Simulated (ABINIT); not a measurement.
# NaHO (P4/nmm): a self-consistent loop beyond G0W0, cycle by cycle, part 3 of 3

Aim: iterate the self-energy on NaHO (P4/nmm) and follow the gap from cycle to cycle.

ABINIT 10.8.3; LDA and many-body steps on it, plane waves. Known limits of the many-body steps: not at the basis limit; coarse k mesh.

So far. Step 10 (evGW, cycle 1): Against G0W0 in ABINIT (2×2×4 mesh, 57 bands, screening to 106.1 eV, Godby-Needs plasmon pole), the gap moves by +1.304 eV. Step 13 (evGW, cycle 2): Against the cycle before, the gap moves by +0.127 eV.

### 14. Screening, 2×2×4 mesh, 57 bands, screening to 106.1 eV

This step: RPA screening on LDA, plane waves, norm-conserving pseudopotentials.

Input file run.abi:

```
acell 3*1.0 Angstrom
rprim 
  4.410346716200 0.000000000000 0.000000000000
  0.000000000000 4.410346716200 0.000000000000
  0.000000000000 0.000000000000 3.215392708200
ntypat 3
znucl 11 1 8
natom 6
typat 1 1 2 2 3 3
xred 
  0.000000000000 0.000000000000 0.000000000000
  0.500000000000 0.500000000000 0.000000000000
  0.000000000000 0.500000000000 0.535675870000
  0.500000000000 0.000000000000 0.464324130000
  0.000000000000 0.500000000000 0.235235840000
  0.500000000000 0.000000000000 0.764764160000
pp_dirpath "pseudos"
pseudos "Na.upf, H.upf, O.upf"
ecut 38
ngkpt 2 2 4
nshiftk 1
shiftk 0 0 0
kptopt 1
chksymbreak 0
istwfk *1
occopt 1
irdwfk 1
optdriver 3
nband 57
ecuteps 3.9
inclvkb 2
awtr 1
symchi 1
gwcalctyp 10
mbpt_sciss 4.831 eV
nqptdm 1
qptdm 
  0 0 0
indata_prefix "in"
outdata_prefix "out"
tmpdata_prefix "tmp"
```

Launch:

```console
OMP_NUM_THREADS=1 mpirun -n 4 abinit run.abi > log
```

Numbers of over 12 decimals in the logs are rounded to 6 here.

Output:

```text
.Version 10.8.3 of ABINIT. v10.8.2 released Aug 2026.

 Symmetries : space group P4/n m m (#129); Bravais tP (primitive tetrag.)
[... echo of the input left out ...]
== DATASET  1 ==================================================================
-   mpi_nproc: 4, omp_nthreads: 1 (-1 if OMP is not activated)

--- !DatasetInfo
iteration_state: {dtset: 1, }
dimensions: {natom: 6, nkpt: 9, mband: 57, nsppol: 1, nspinor: 1, nspden: 1, mpw: 4789, }
cutoff_energies: {ecut:  38.0, pawecutdg:  -1.0, }
[...]
[... chi0 elements left out ...]
 For q-point:  0.000010 0.000020 0.000030
  dielectric constant =   1.9333
  dielectric constant without local fields =   2.0599

  Average fulfillment of the sum rule on Im[epsilon] for q-point    1 :     36.24  [%]
[... wings left out ...]
== END DATASET(S) ==============================================================
================================================================================

 -outvars: echo values of variables after computation  --------
           etotal      0.0000000000E+00
            nband          57
             nkpt           9
          spgroup         129
 [... the other variables as echoed above ...]

 Calculation completed.
```

Run time: 9.4 s. Hardware: 4 MPI ranks of Intel Xeon Platinum 8259CL at 2.50GHz (Skylake/Cascade Lake), shared host; peak memory 0.89 GiB.

Numbers from this step:

```yaml
eps_infinity_with_local_fields_on_this_mesh_along_the_program_s_q_direction: 1.933
the_same_without_local_fields: 2.060
plasma_frequency: 26.56 eV
plane_waves_in_the_screening_matrix: 161
```

This screening uses the functional's bands under a rigid shift, the mean opening of the cycle before.

### 15. Screening, 2×2×4 mesh, 57 bands, screening to 106.1 eV

This step: RPA screening on LDA from quasiparticle energies, plane waves, norm-conserving pseudopotentials.

Changes to run.abi since step 14:

```diff
@@ -33,7 +33,14 @@
 symchi 1
+irdqps 1
 gwcalctyp 10
-mbpt_sciss 4.831 eV
-nqptdm 1
+nqptdm 8
 qptdm 
-  0 0 0
+  0.5000000000 0.0000000000 0.0000000000
+  0.5000000000 0.5000000000 0.0000000000
+  0.0000000000 0.0000000000 0.2500000000
+  0.5000000000 0.0000000000 0.2500000000
+  0.5000000000 0.5000000000 0.2500000000
+  0.0000000000 0.0000000000 0.5000000000
+  0.5000000000 0.0000000000 0.5000000000
+  0.5000000000 0.5000000000 0.5000000000
 indata_prefix "in"
```

Input file mrgscr.stdin:

```
2
merged
q0_SCR
out_SCR
1
```

Launch:

```console
OMP_NUM_THREADS=1 mpirun -n 4 abinit run.abi > log; mrgscr < mrgscr.stdin
```

Output:

```text
.Version 10.8.3 of ABINIT. v10.8.2 released Aug 2026.

 Symmetries : space group P4/n m m (#129); Bravais tP (primitive tetrag.)
[... echo of the input left out ...]
== DATASET  1 ==================================================================
-   mpi_nproc: 4, omp_nthreads: 1 (-1 if OMP is not activated)

--- !DatasetInfo
iteration_state: {dtset: 1, }
dimensions: {natom: 6, nkpt: 9, mband: 57, nsppol: 1, nspinor: 1, nspden: 1, mpw: 4789, }
cutoff_energies: {ecut:  38.0, pawecutdg:  -1.0, }
[...]
q-point number  1        q = ( 0.500000, 0.000000, 0.000000) [r.l.u.]
--------------------------------------------------------------------------------
[... chi0 elements left out ...]
  Average fulfillment of the sum rule on Im[epsilon] for q-point    2 :     44.46  [%]

--------------------------------------------------------------------------------
  q-point number  2        q = ( 0.500000, 0.500000, 0.000000) [r.l.u.]
--------------------------------------------------------------------------------
[... chi0 elements left out ...]
  Average fulfillment of the sum rule on Im[epsilon] for q-point    3 :     41.41  [%]

 [... 6 further q-points ...]
```

The job ended after 20 s (4 MPI ranks; peak memory 0.71 GiB; 81 s of CPU time).

This step gave:

```
plasma frequency                    : 26.56 eV
plane waves in the screening matrix : 161
```

This screening reads the quasiparticle levels of the cycle before.

### 16. evGW, cycle 3

This step: evGW on LDA, plane waves, norm-conserving pseudopotentials.

Changes to run.abi since step 15:

```diff
@@ -27,12 +27,10 @@
 irdwfk 1
-optdriver 3
+optdriver 4
 nband 57
-ecuteps 3.9
-inclvkb 2
-awtr 1
-symchi 1
-irdqps 1
 gwcalctyp 10
-nqptdm 8
-qptdm 
+ecutsigx 38
+symsigma 1
+nkptgw 9
+kptgw 
+  0.0000000000 0.0000000000 0.0000000000
   0.5000000000 0.0000000000 0.0000000000
@@ -45,2 +43,16 @@
   0.5000000000 0.5000000000 0.5000000000
+bdgw 
+  11 26
+  11 26
+  11 26
+  11 26
+  11 26
+  11 26
+  11 26
+  11 26
+  11 26
+ecuteps 3.9
+irdscr 1
+ppmodel 1
+irdqps 1
 indata_prefix "in"
```

Launch:

```console
OMP_NUM_THREADS=1 mpirun -n 4 abinit run.abi > log
```

Output:

```text
.Version 10.8.3 of ABINIT. v10.8.2 released Aug 2026.

 Symmetries : space group P4/n m m (#129); Bravais tP (primitive tetrag.)
[... echo of the input left out ...]
== DATASET  1 ==================================================================
-   mpi_nproc: 4, omp_nthreads: 1 (-1 if OMP is not activated)

--- !DatasetInfo
iteration_state: {dtset: 1, }
dimensions: {natom: 6, nkpt: 9, mband: 57, nsppol: 1, nspinor: 1, nspden: 1, mpw: 4789, }
cutoff_energies: {ecut:  38.0, pawecutdg:  -1.0, }
[...]
.  kptgw no:  3; Maximum DeltaE = (  -0.009  -0.000) for band index: 15
[...]
.  kptgw no:  8; Maximum DeltaE = (  -0.009  -0.000) for band index: 15
.  kptgw no:  9; Maximum DeltaE = (  -0.009  -0.000) for band index: 15

== END DATASET(S) ==============================================================
================================================================================

 -outvars: echo values of variables after computation  --------
           etotal      0.0000000000E+00
            nband          57
             nkpt           9
          spgroup         129
 [... the other variables as echoed above ...]

 Calculation completed.
```

It took 73 s on 4 MPI ranks; peak memory 1.4 GiB; 4.8 min of CPU time.

Numbers from this step:

```
quasiparticle gap on the mesh                         : 7.62 eV
gap of the density functional on the mesh             : 3.194 eV
k of the valence top                                  : 0.5, 0.5, 0
k of the conduction bottom                            : 0, 0, 0
least direct quasiparticle gap on the computed points : 7.694 eV
```

Against the cycle before, the gap moves by +0.018 eV.

### 17. Screening, 2×2×4 mesh, 57 bands, screening to 106.1 eV

This step: RPA screening on LDA, plane waves, norm-conserving pseudopotentials.

Input file run.abi:

```
acell 3*1.0 Angstrom
rprim 
  4.410346716200 0.000000000000 0.000000000000
  0.000000000000 4.410346716200 0.000000000000
  0.000000000000 0.000000000000 3.215392708200
ntypat 3
znucl 11 1 8
natom 6
typat 1 1 2 2 3 3
xred 
  0.000000000000 0.000000000000 0.000000000000
  0.500000000000 0.500000000000 0.000000000000
  0.000000000000 0.500000000000 0.535675870000
  0.500000000000 0.000000000000 0.464324130000
  0.000000000000 0.500000000000 0.235235840000
  0.500000000000 0.000000000000 0.764764160000
pp_dirpath "pseudos"
pseudos "Na.upf, H.upf, O.upf"
ecut 38
ngkpt 2 2 4
nshiftk 1
shiftk 0 0 0
kptopt 1
chksymbreak 0
istwfk *1
occopt 1
irdwfk 1
optdriver 3
nband 57
ecuteps 3.9
inclvkb 2
awtr 1
symchi 1
gwcalctyp 10
mbpt_sciss 4.850 eV
nqptdm 1
qptdm 
  0 0 0
indata_prefix "in"
outdata_prefix "out"
tmpdata_prefix "tmp"
```

Output:

```text
.Version 10.8.3 of ABINIT. v10.8.2 released Aug 2026.

 Symmetries : space group P4/n m m (#129); Bravais tP (primitive tetrag.)
[... echo of the input left out ...]
== DATASET  1 ==================================================================
-   mpi_nproc: 4, omp_nthreads: 1 (-1 if OMP is not activated)

--- !DatasetInfo
iteration_state: {dtset: 1, }
dimensions: {natom: 6, nkpt: 9, mband: 57, nsppol: 1, nspinor: 1, nspden: 1, mpw: 4789, }
cutoff_energies: {ecut:  38.0, pawecutdg:  -1.0, }
[...]
[... chi0 elements left out ...]
 For q-point:  0.000010 0.000020 0.000030
  dielectric constant =   1.9323
  dielectric constant without local fields =   2.0586

  Average fulfillment of the sum rule on Im[epsilon] for q-point    1 :     36.26  [%]
[... wings left out ...]
== END DATASET(S) ==============================================================
================================================================================

 -outvars: echo values of variables after computation  --------
           etotal      0.0000000000E+00
            nband          57
             nkpt           9
          spgroup         129
 [... the other variables as echoed above ...]

 Calculation completed.
```

Elapsed: 9.3 s, on 4 MPI ranks; peak memory 0.88 GiB.

Numbers from this step:

| Item | Value |
| --- | --- |
| ε∞ with local fields, on this mesh, along the program's q direction | 1.932 |
| the same without local fields | 2.059 |
| plasma frequency | 26.56 eV |
| plane waves in the screening matrix | 161 |

This screening uses the functional's bands under a rigid shift, the mean opening of the cycle before.

### 18. Screening, 2×2×4 mesh, 57 bands, screening to 106.1 eV

This step: RPA screening on LDA from quasiparticle energies, plane waves, norm-conserving pseudopotentials.

Changes to run.abi since step 17:

```diff
@@ -33,7 +33,14 @@
 symchi 1
+irdqps 1
 gwcalctyp 10
-mbpt_sciss 4.850 eV
-nqptdm 1
+nqptdm 8
 qptdm 
-  0 0 0
+  0.5000000000 0.0000000000 0.0000000000
+  0.5000000000 0.5000000000 0.0000000000
+  0.0000000000 0.0000000000 0.2500000000
+  0.5000000000 0.0000000000 0.2500000000
+  0.5000000000 0.5000000000 0.2500000000
+  0.0000000000 0.0000000000 0.5000000000
+  0.5000000000 0.0000000000 0.5000000000
+  0.5000000000 0.5000000000 0.5000000000
 indata_prefix "in"
```

mrgscr.stdin is that of step 15.

Launch:

```console
OMP_NUM_THREADS=1 mpirun -n 4 abinit run.abi > log; mrgscr < mrgscr.stdin
```

Output:

```text
.Version 10.8.3 of ABINIT. v10.8.2 released Aug 2026.

 Symmetries : space group P4/n m m (#129); Bravais tP (primitive tetrag.)
[... echo of the input left out ...]
== DATASET  1 ==================================================================
-   mpi_nproc: 4, omp_nthreads: 1 (-1 if OMP is not activated)

--- !DatasetInfo
iteration_state: {dtset: 1, }
dimensions: {natom: 6, nkpt: 9, mband: 57, nsppol: 1, nspinor: 1, nspden: 1, mpw: 4789, }
cutoff_energies: {ecut:  38.0, pawecutdg:  -1.0, }
[...]
q-point number  1        q = ( 0.500000, 0.000000, 0.000000) [r.l.u.]
--------------------------------------------------------------------------------
[... chi0 elements left out ...]
  Average fulfillment of the sum rule on Im[epsilon] for q-point    2 :     44.48  [%]

--------------------------------------------------------------------------------
  q-point number  2        q = ( 0.500000, 0.500000, 0.000000) [r.l.u.]
--------------------------------------------------------------------------------
[... chi0 elements left out ...]
  Average fulfillment of the sum rule on Im[epsilon] for q-point    3 :     41.43  [%]

 [... 6 further q-points ...]
```

Run time: 21 s. Hardware: 4 MPI ranks; peak memory 0.71 GiB.

This step gave:

* plasma frequency: 26.56 eV
* plane waves in the screening matrix: 161

This screening reads the quasiparticle levels of the cycle before.

### 19. evGW, cycle 4

This step: evGW on LDA, plane waves, norm-conserving pseudopotentials.

Changes to run.abi since step 18:

```diff
@@ -27,12 +27,10 @@
 irdwfk 1
-optdriver 3
+optdriver 4
 nband 57
-ecuteps 3.9
-inclvkb 2
-awtr 1
-symchi 1
-irdqps 1
 gwcalctyp 10
-nqptdm 8
-qptdm 
+ecutsigx 38
+symsigma 1
+nkptgw 9
+kptgw 
+  0.0000000000 0.0000000000 0.0000000000
   0.5000000000 0.0000000000 0.0000000000
@@ -45,2 +43,16 @@
   0.5000000000 0.5000000000 0.5000000000
+bdgw 
+  11 26
+  11 26
+  11 26
+  11 26
+  11 26
+  11 26
+  11 26
+  11 26
+  11 26
+ecuteps 3.9
+irdscr 1
+ppmodel 1
+irdqps 1
 indata_prefix "in"
```

Launch:

```console
OMP_NUM_THREADS=1 mpirun -n 4 abinit run.abi > log
```

Output:

```text
.Version 10.8.3 of ABINIT. v10.8.2 released Aug 2026.

 Symmetries : space group P4/n m m (#129); Bravais tP (primitive tetrag.)
[... echo of the input left out ...]
== DATASET  1 ==================================================================
-   mpi_nproc: 4, omp_nthreads: 1 (-1 if OMP is not activated)

--- !DatasetInfo
iteration_state: {dtset: 1, }
dimensions: {natom: 6, nkpt: 9, mband: 57, nsppol: 1, nspinor: 1, nspden: 1, mpw: 4789, }
cutoff_energies: {ecut:  38.0, pawecutdg:  -1.0, }
[...]
.  kptgw no:  3; Maximum DeltaE = (  -0.001  -0.000) for band index: 15
[...]
.  kptgw no:  8; Maximum DeltaE = (   0.001   0.000) for band index:  1
.  kptgw no:  9; Maximum DeltaE = (  -0.001  -0.000) for band index: 15

== END DATASET(S) ==============================================================
================================================================================

 -outvars: echo values of variables after computation  --------
           etotal      0.0000000000E+00
            nband          57
             nkpt           9
          spgroup         129
 [... the other variables as echoed above ...]

 Calculation completed.
```

Wall time 72 s (4 MPI ranks); peak memory 1.4 GiB; 4.8 min of CPU time.

This step gave:

* quasiparticle gap on the mesh: 7.622 eV
* gap of the density functional on the mesh: 3.194 eV
* k of the valence top: 0.5, 0.5, 0
* k of the conduction bottom: 0, 0, 0
* least direct quasiparticle gap on the computed points: 7.697 eV

Against the cycle before, the gap moves by +0.002 eV.

### 20. Side by side

Times are wall times on 4 MPI ranks of Intel Xeon Platinum 8259CL at 2.50GHz (Skylake/Cascade Lake), shared host, good to a factor of about two. A run's time includes the screening step that it read.

```csv
run,mesh,bands,screening cutoff (eV),DFT gap (eV),gap on the mesh (eV),direct (eV),ε∞ used,time
G0W0,2×2×4,57,106.1,3.194,6.171,6.242,2.34,35 s
"evGW0, cycle 1",2×2×4,57,106.1,3.194,6.746,6.823,2.34,1.7 min
"evGW0, cycle 2",2×2×4,57,106.1,3.194,6.649,6.722,2.34,1.8 min
"evGW0, cycle 3",2×2×4,57,106.1,3.194,6.645,6.718,2.34,1.7 min
"evGW, cycle 1",2×2×4,57,106.1,3.194,7.475,7.550,1.99,1.7 min
"evGW, cycle 2",2×2×4,57,106.1,3.194,7.602,7.676,1.94,1.7 min
"evGW, cycle 3",2×2×4,57,106.1,3.194,7.620,7.694,1.93,1.7 min
"evGW, cycle 4",2×2×4,57,106.1,3.194,7.622,7.697,1.93,1.7 min
```

### 21. Results

```yaml
g0w0: 6.171 eV
evgw0_cycle_1: 6.746 eV
evgw0_cycle_2: 6.649 eV
evgw0_cycle_3: 6.645 eV
evgw_cycle_1: 7.475 eV
evgw_cycle_2: 7.602 eV
evgw_cycle_3: 7.620 eV
evgw_cycle_4: 7.622 eV
known_limits: not at the basis limit; coarse k mesh
```

In words: Only the bands that the input lists are updated; the others, empty or deep, keep the functional's energies or take a rigid shift. The evGW loop starts from the last levels of evGW0, so its cycles and time come on top of those. evGW0 ends at 6.64 eV, +0.47 eV from G0W0, after 3 cycles that took 3.8 min beside the first screening; the last moved the gap by 0.004 eV. evGW ends at 7.62 eV, +1.45 eV from G0W0, after 4 cycles that took 6.8 min beside the first screening; the last moved the gap by 0.002 eV. The first cycle of evGW0 takes the full correction, without the factor Z, so it overshoots the one-shot value. Bands and cutoff are finite, so the gap is not at the basis limit. The miss can reach some tenths of an eV and take either sign; the mesh is an error of its own. The 2×2×4 mesh is coarse for this cell, which bears on the long-range parts of exchange and screening. In the updated screening the q = 0 part is built from Kohn-Sham bands under a rigid shift, the other q from the quasiparticle levels.

[Paths, hosts, dates, memory and timing lines, banners, echoed tables and standing remarks are left out of the program output.]

[Logs are printed without paths, hosts, clocks, repeated set-up lines and the standing remarks that a program may print on its own settings, such as how far it seeks lower states.]

[Runs of the session that timed out or met a known fault of the program may be left out.]

[Hosts, paths, dates, database ids (printed as entryN), source tags and the programs' standing remarks are cut or masked in the printed files.]

[G0W0 gaps are taken among the corrected bands and points alone; a level outside them can change the order at an edge.]

[Where the unnamed code stands beside ABINIT at settings called matched, ABINIT's density can come from a denser mesh and the files from another edition; pairs whose starting gaps differed by over 0.03 eV were left out, so agreement reads better than it is.]
